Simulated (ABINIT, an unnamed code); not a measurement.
# How the form of the self-energy moves the gap of CsHgF3 (Pm-3m), part 2 of 2

Wanted: the gap of CsHgF3 (Pm-3m) under several approximations, with cost.

ABINIT 10.8.3; LDA and many-body steps on it, plane waves. Known limits of the many-body steps: not at the basis limit; d shell near the gap, gap tends to lie low; no spin-orbit coupling; coarse k mesh.

So far. Step 5 (G0W0, Hybertsen-Louie plasmon pole): Against G0W0 in ABINIT (2×2×2 mesh, 88 bands, screening to 114.3 eV, Godby-Needs plasmon pole), the gap moves by +0.132 eV. Step 6 (G0W0, Engel-Farid plasmon pole): Against G0W0 in ABINIT (2×2×2 mesh, 88 bands, screening to 114.3 eV, Godby-Needs plasmon pole), the gap moves by −0.204 eV.

### 7. One-shot Hartree-Fock

This step: one-shot Hartree-Fock on LDA, plane waves, norm-conserving pseudopotentials.

Contents of run.abi:

```
acell 3*1.0 Angstrom
rprim 
  4.570000000000 0.000000000000 0.000000000000
  0.000000000000 4.570000000000 0.000000000000
  0.000000000000 0.000000000000 4.570000000000
ntypat 3
znucl 55 80 9
natom 5
typat 1 2 3 3 3
xred 
  0.000000000000 0.000000000000 0.000000000000
  0.500000000000 0.500000000000 0.500000000000
  0.000000000000 0.500000000000 0.500000000000
  0.500000000000 0.000000000000 0.500000000000
  0.500000000000 0.500000000000 0.000000000000
pp_dirpath "pseudos"
pseudos "Cs.upf, Hg.upf, F.upf"
ecut 36
ngkpt 2 2 2
nshiftk 1
shiftk 0 0 0
kptopt 1
chksymbreak 0
istwfk *1
occopt 1
irdwfk 1
optdriver 4
nband 29
gwcalctyp 5
ecutsigx 36
symsigma 1
nkptgw 2
kptgw 
  0.5000000000 0.5000000000 0.0000000000
  0.0000000000 0.0000000000 0.0000000000
bdgw 
  23 27
  23 28
ixc_sigma 40
fftgw 31
indata_prefix "in"
outdata_prefix "out"
tmpdata_prefix "tmp"
```

On the command line:

```sh
$ OMP_NUM_THREADS=1 mpirun -n 4 abinit run.abi > log
```

Numbers of over 12 decimals in the logs are rounded to 6 here.

The log of the run:

```text
.Version 10.8.3 of ABINIT. v10.8.2 released Aug 2026.

 Symmetries : space group Pm -3 m (#221); Bravais cP (primitive cubic)
[... echo of the input left out ...]
== DATASET  1 ==================================================================
-   mpi_nproc: 4, omp_nthreads: 1 (-1 if OMP is not activated)

--- !DatasetInfo
iteration_state: {dtset: 1, }
dimensions: {natom: 5, nkpt: 4, mband: 29, nsppol: 1, nspinor: 1, nspden: 1, mpw: 6704, }
cutoff_energies: {ecut:  36.0, pawecutdg:  -1.0, }
[...]
Band     E0 <VxcDFT>   SigX SigC(E0)      Z dSigC/dE  Sig(E)    E-E0       E
[...]
27   8.932  -8.337  -3.578   0.000   1.000   0.000  -3.578   4.759  13.691
       28   8.932  -8.337  -3.578   0.000   1.000   0.000  -3.578   4.759  13.691

== END DATASET(S) ==============================================================
================================================================================

 -outvars: echo values of variables after computation  --------
           etotal      0.0000000000E+00
            nband          29
             nkpt           4
          spgroup         221
 [... the other variables as echoed above ...]

 Calculation completed.
```

This step gave:

- quasiparticle gap on the points computed: 10.45 eV
- starting gap on the mesh: 0.4452 eV
- k of the valence top: 0.5, 0.5, 0
- k of the conduction bottom: 0, 0, 0
- least direct quasiparticle gap on the computed points: 14.07 eV

Against G0W0 in ABINIT (2×2×2 mesh, 88 bands, screening to 114.3 eV, Godby-Needs plasmon pole), the gap moves by +8.078 eV.

### 8. Screening, 2×2×2 mesh, 88 bands, screening to 114.3 eV

This step: RPA screening on LDA, plane waves, norm-conserving pseudopotentials.

Changes to run.abi since step 7:

```diff
@@ -26,16 +26,14 @@
 irdwfk 1
-optdriver 4
-nband 29
-gwcalctyp 5
-ecutsigx 36
-symsigma 1
-nkptgw 2
-kptgw 
-  0.5000000000 0.5000000000 0.0000000000
-  0.0000000000 0.0000000000 0.0000000000
-bdgw 
-  23 27
-  23 28
-ixc_sigma 40
-fftgw 31
+optdriver 3
+nband 88
+ecuteps 4.2
+inclvkb 2
+awtr 1
+symchi 1
+gwcalctyp 2
+nfreqre 16
+freqremax 40 eV
+nfreqim 8
+spmeth 1
+nomegasf 120
 indata_prefix "in"
```

The log of the run:

```text
.Version 10.8.3 of ABINIT. v10.8.2 released Aug 2026.

 Symmetries : space group Pm -3 m (#221); Bravais cP (primitive cubic)
[... echo of the input left out ...]
== DATASET  1 ==================================================================
-   mpi_nproc: 4, omp_nthreads: 1 (-1 if OMP is not activated)

--- !DatasetInfo
iteration_state: {dtset: 1, }
dimensions: {natom: 5, nkpt: 4, mband: 88, nsppol: 1, nspinor: 1, nspden: 1, mpw: 6704, }
cutoff_energies: {ecut:  36.0, pawecutdg:  -1.0, }
electrons: {nelect:   5.00000000E+01, charge:   0.00000000E+00, occopt:   1.00000000E+00, tsmear:   1.00000000E-02, }

 SCREENING: Calculation of the susceptibility and dielectric matrices

 Based on a program developped by R.W. Godby, V. Olevano, G. Onida, and L. Reining.
 Incorporated in ABINIT by V. Olevano, G.-M. Rignanese, and M. Torrent.
.Using double precision arithmetic ; gwpc =  8

[... cell and pseudopotentials left out ...]
--------------------------------------------------------------------------------

 ==== K-mesh for the wavefunctions ====
 Number of points in the irreducible wedge :     4
[... list of points left out ...]
 Together with 48 symmetry operations and time-reversal symmetry
 yields     8 points in the full Brillouin Zone.

 ==== Q-mesh for the screening function ====
 Number of points in the irreducible wedge :     4
[... list of points left out ...]
 Together with 48 symmetry operations and time-reversal symmetry
 yields     8 points in the full Brillouin Zone.

 setmesh: FFT mesh size selected  =    32x   32x   32
          total number of points  =        32768

 vcoul_init : cutoff-mode = AUXILIARY_FUNCTION
 q-points for optical limit:   1
     1)      0.000010    0.000020    0.000030

- screening: taking advantage of time-reversal symmetry
- Maximum band index for partially occupied states nbvw = 25
- Remaining bands to be divided among processors   nbcw = 63
- Number of bands treated by each node ~15

 Number of electrons calculated from density =   50.0000; Expected =   50.0000
 average of density, n =  0.077629
 r_s =    1.4542
 omega_plasma =   26.8762 [eV]

 calculating chi0 at frequencies [eV] :
  1    0.000000E+00    0.000000E+00
  2    2.666667E+00    0.000000E+00
  3    5.333333E+00    0.000000E+00
[...]
23    0.000000E+00    6.844903E+01
 24    0.000000E+00    9.637697E+01

--------------------------------------------------------------------------------
  q-point number  1        q = ( 0.000000, 0.000000, 0.000000) [r.l.u.]
--------------------------------------------------------------------------------
[... chi0 elements left out ...]
  [... further frequencies ...]

 No. of calculated frequencies >  15, stop printing
 For q-point:  0.000010 0.000020 0.000030
  dielectric constant =   3.4117
  dielectric constant without local fields =   3.6596

  Average fulfillment of the sum rule on Im[epsilon] for q-point    1 :     38.82  [%]
[... wings left out ...]
  q-point number  2        q = ( 0.500000, 0.000000, 0.000000) [r.l.u.]
--------------------------------------------------------------------------------
[... chi0 elements left out ...]
  [... further frequencies ...]

 No. of calculated frequencies >  15, stop printing
  Average fulfillment of the sum rule on Im[epsilon] for q-point    2 :     48.33  [%]

 [... 2 further q-points ...]
```

Numbers from this step:

```
ε∞ with local fields, on this mesh, along the program's q direction : 3.412
the same without local fields                                       : 3.660
plasma frequency                                                    : 26.88 eV
plane waves in the screening matrix                                 : 251
```

### 9. G0W0, contour deformation

This step: G0W0 on LDA, plane waves, norm-conserving pseudopotentials.

Changes to run.abi since step 8:

```diff
@@ -26,14 +26,16 @@
 irdwfk 1
-optdriver 3
+optdriver 4
 nband 88
+gwcalctyp 2
+ecutsigx 36
+symsigma 1
+nkptgw 2
+kptgw 
+  0.5000000000 0.5000000000 0.0000000000
+  0.0000000000 0.0000000000 0.0000000000
+bdgw 
+  23 27
+  23 28
 ecuteps 4.2
-inclvkb 2
-awtr 1
-symchi 1
-gwcalctyp 2
-nfreqre 16
-freqremax 40 eV
-nfreqim 8
-spmeth 1
-nomegasf 120
+irdscr 1
 indata_prefix "in"
```

The log of the run:

```text
.Version 10.8.3 of ABINIT. v10.8.2 released Aug 2026.

 Symmetries : space group Pm -3 m (#221); Bravais cP (primitive cubic)
[... echo of the input left out ...]
== DATASET  1 ==================================================================
-   mpi_nproc: 4, omp_nthreads: 1 (-1 if OMP is not activated)

--- !DatasetInfo
iteration_state: {dtset: 1, }
dimensions: {natom: 5, nkpt: 4, mband: 88, nsppol: 1, nspinor: 1, nspden: 1, mpw: 6704, }
cutoff_energies: {ecut:  36.0, pawecutdg:  -1.0, }
[...]
Band     E0 <VxcDFT>   SigX SigC(E0)      Z dSigC/dE  Sig(E)    E-E0       E
[...]
28   8.932  -8.337  -3.578  -3.077   0.822  -0.217  -6.956   1.382  10.314
       28   0.000   0.000   0.000  -0.004   0.000   0.000  -0.003  -0.003  -0.003

== END DATASET(S) ==============================================================
================================================================================

 -outvars: echo values of variables after computation  --------
           etotal      0.0000000000E+00
            nband          88
             nkpt           4
          spgroup         221
 [... the other variables as echoed above ...]

 Calculation completed.
```

Numbers from this step:

```yaml
g0w0_gap_on_the_points_computed: 2.240 eV
starting_gap_on_the_mesh: 0.4452 eV
k_of_the_valence_top: 0.5, 0.5, 0
k_of_the_conduction_bottom: 0, 0, 0
least_direct_g0w0_gap_on_the_computed_points: 4.897 eV
```

Against G0W0 in ABINIT (2×2×2 mesh, 88 bands, screening to 114.3 eV, Godby-Needs plasmon pole), the gap moves by −0.132 eV.

### 10. The runs together

| run | mesh | bands | screening cutoff (eV) | DFT gap (eV) | gap on the mesh (eV) | direct (eV) | ε∞ used |
| --- | --- | --- | --- | --- | --- | --- | --- |
| G0W0, Godby-Needs plasmon pole | 2×2×2 | 88 | 114.3 | 0.445 | 2.372 | 5.122 | 3.36 |
| G0W0, Hybertsen-Louie plasmon pole | 2×2×2 | 88 | 114.3 | 0.445 | 2.504 | 5.845 | 3.36 |
| G0W0, Engel-Farid plasmon pole | 2×2×2 | 88 | 114.3 | 0.445 | 2.168 | 5.055 | 3.36 |
| one-shot Hartree-Fock | 2×2×2 | - | - | 0.445 | 10.450 | 14.075 | - |
| G0W0, contour deformation | 2×2×2 | 88 | 114.3 | 0.445 | 2.240 | 4.897 | 3.41 |

### 11. What came out

```
G0W0, Godby-Needs plasmon pole     : 2.372 eV
G0W0, Hybertsen-Louie plasmon pole : 2.504 eV
G0W0, Engel-Farid plasmon pole     : 2.168 eV
one-shot Hartree-Fock              : 10.450 eV
G0W0, contour deformation          : 2.240 eV
known limits                       : not at the basis limit; d shell near the gap, gap tends to lie low; no spin-orbit coupling; coarse k mesh
```

What this shows: G0W0, Hybertsen-Louie plasmon pole: +0.132 eV against G0W0, Godby-Needs plasmon pole. G0W0, Engel-Farid plasmon pole: −0.204 eV against G0W0, Godby-Needs plasmon pole. One-shot Hartree-Fock: +8.078 eV against G0W0, Godby-Needs plasmon pole. G0W0, contour deformation: −0.132 eV against G0W0, Godby-Needs plasmon pole. Bare exchange alone opens the gap to 10.45 eV; against G0W0, correlation takes back 8.08 eV. Bands and cutoff are finite, so the gap is not at the basis limit. The miss can reach some tenths of an eV and take either sign; the mesh is an error of its own. In the G0W0 runs levels were corrected at 2 k points alone, so a gap called «on the mesh» is the least over those, and an edge elsewhere would be missed. The 2×2×2 mesh is coarse for this cell, which bears on the long-range parts of exchange and screening. This is the ideal cubic cell; many perovskites, halides above all, are cubic only on average, and local tilts or off-centring can widen the gap. A d shell, filled or nearly so, lies near the gap. One-shot GW converges very slowly in bands there, not always from below, and on a semilocal start the gap tends to come out low; starts rich in exact exchange can overshoot instead. The many-body steps are scalar-relativistic: spin-orbit coupling is not in them.

[Paths, hosts, dates, memory and timing lines, banners, echoed tables and standing remarks are left out of the program output.]

[Logs are printed without paths, hosts, clocks, repeated set-up lines and the standing remarks that a program may print on its own settings, such as how far it seeks lower states.]

[Runs of the session that timed out or met a known fault of the program may be left out.]

[Hosts, paths, dates, database ids (printed as entryN), source tags and the programs' standing remarks are cut or masked in the printed files.]

[G0W0 gaps are taken among the corrected bands and points alone; a level outside them can change the order at an edge.]

[Where the unnamed code stands beside ABINIT at settings called matched, ABINIT's density can come from a denser mesh and the files from another edition; pairs whose starting gaps differed by over 0.03 eV were left out, so agreement reads better than it is.]
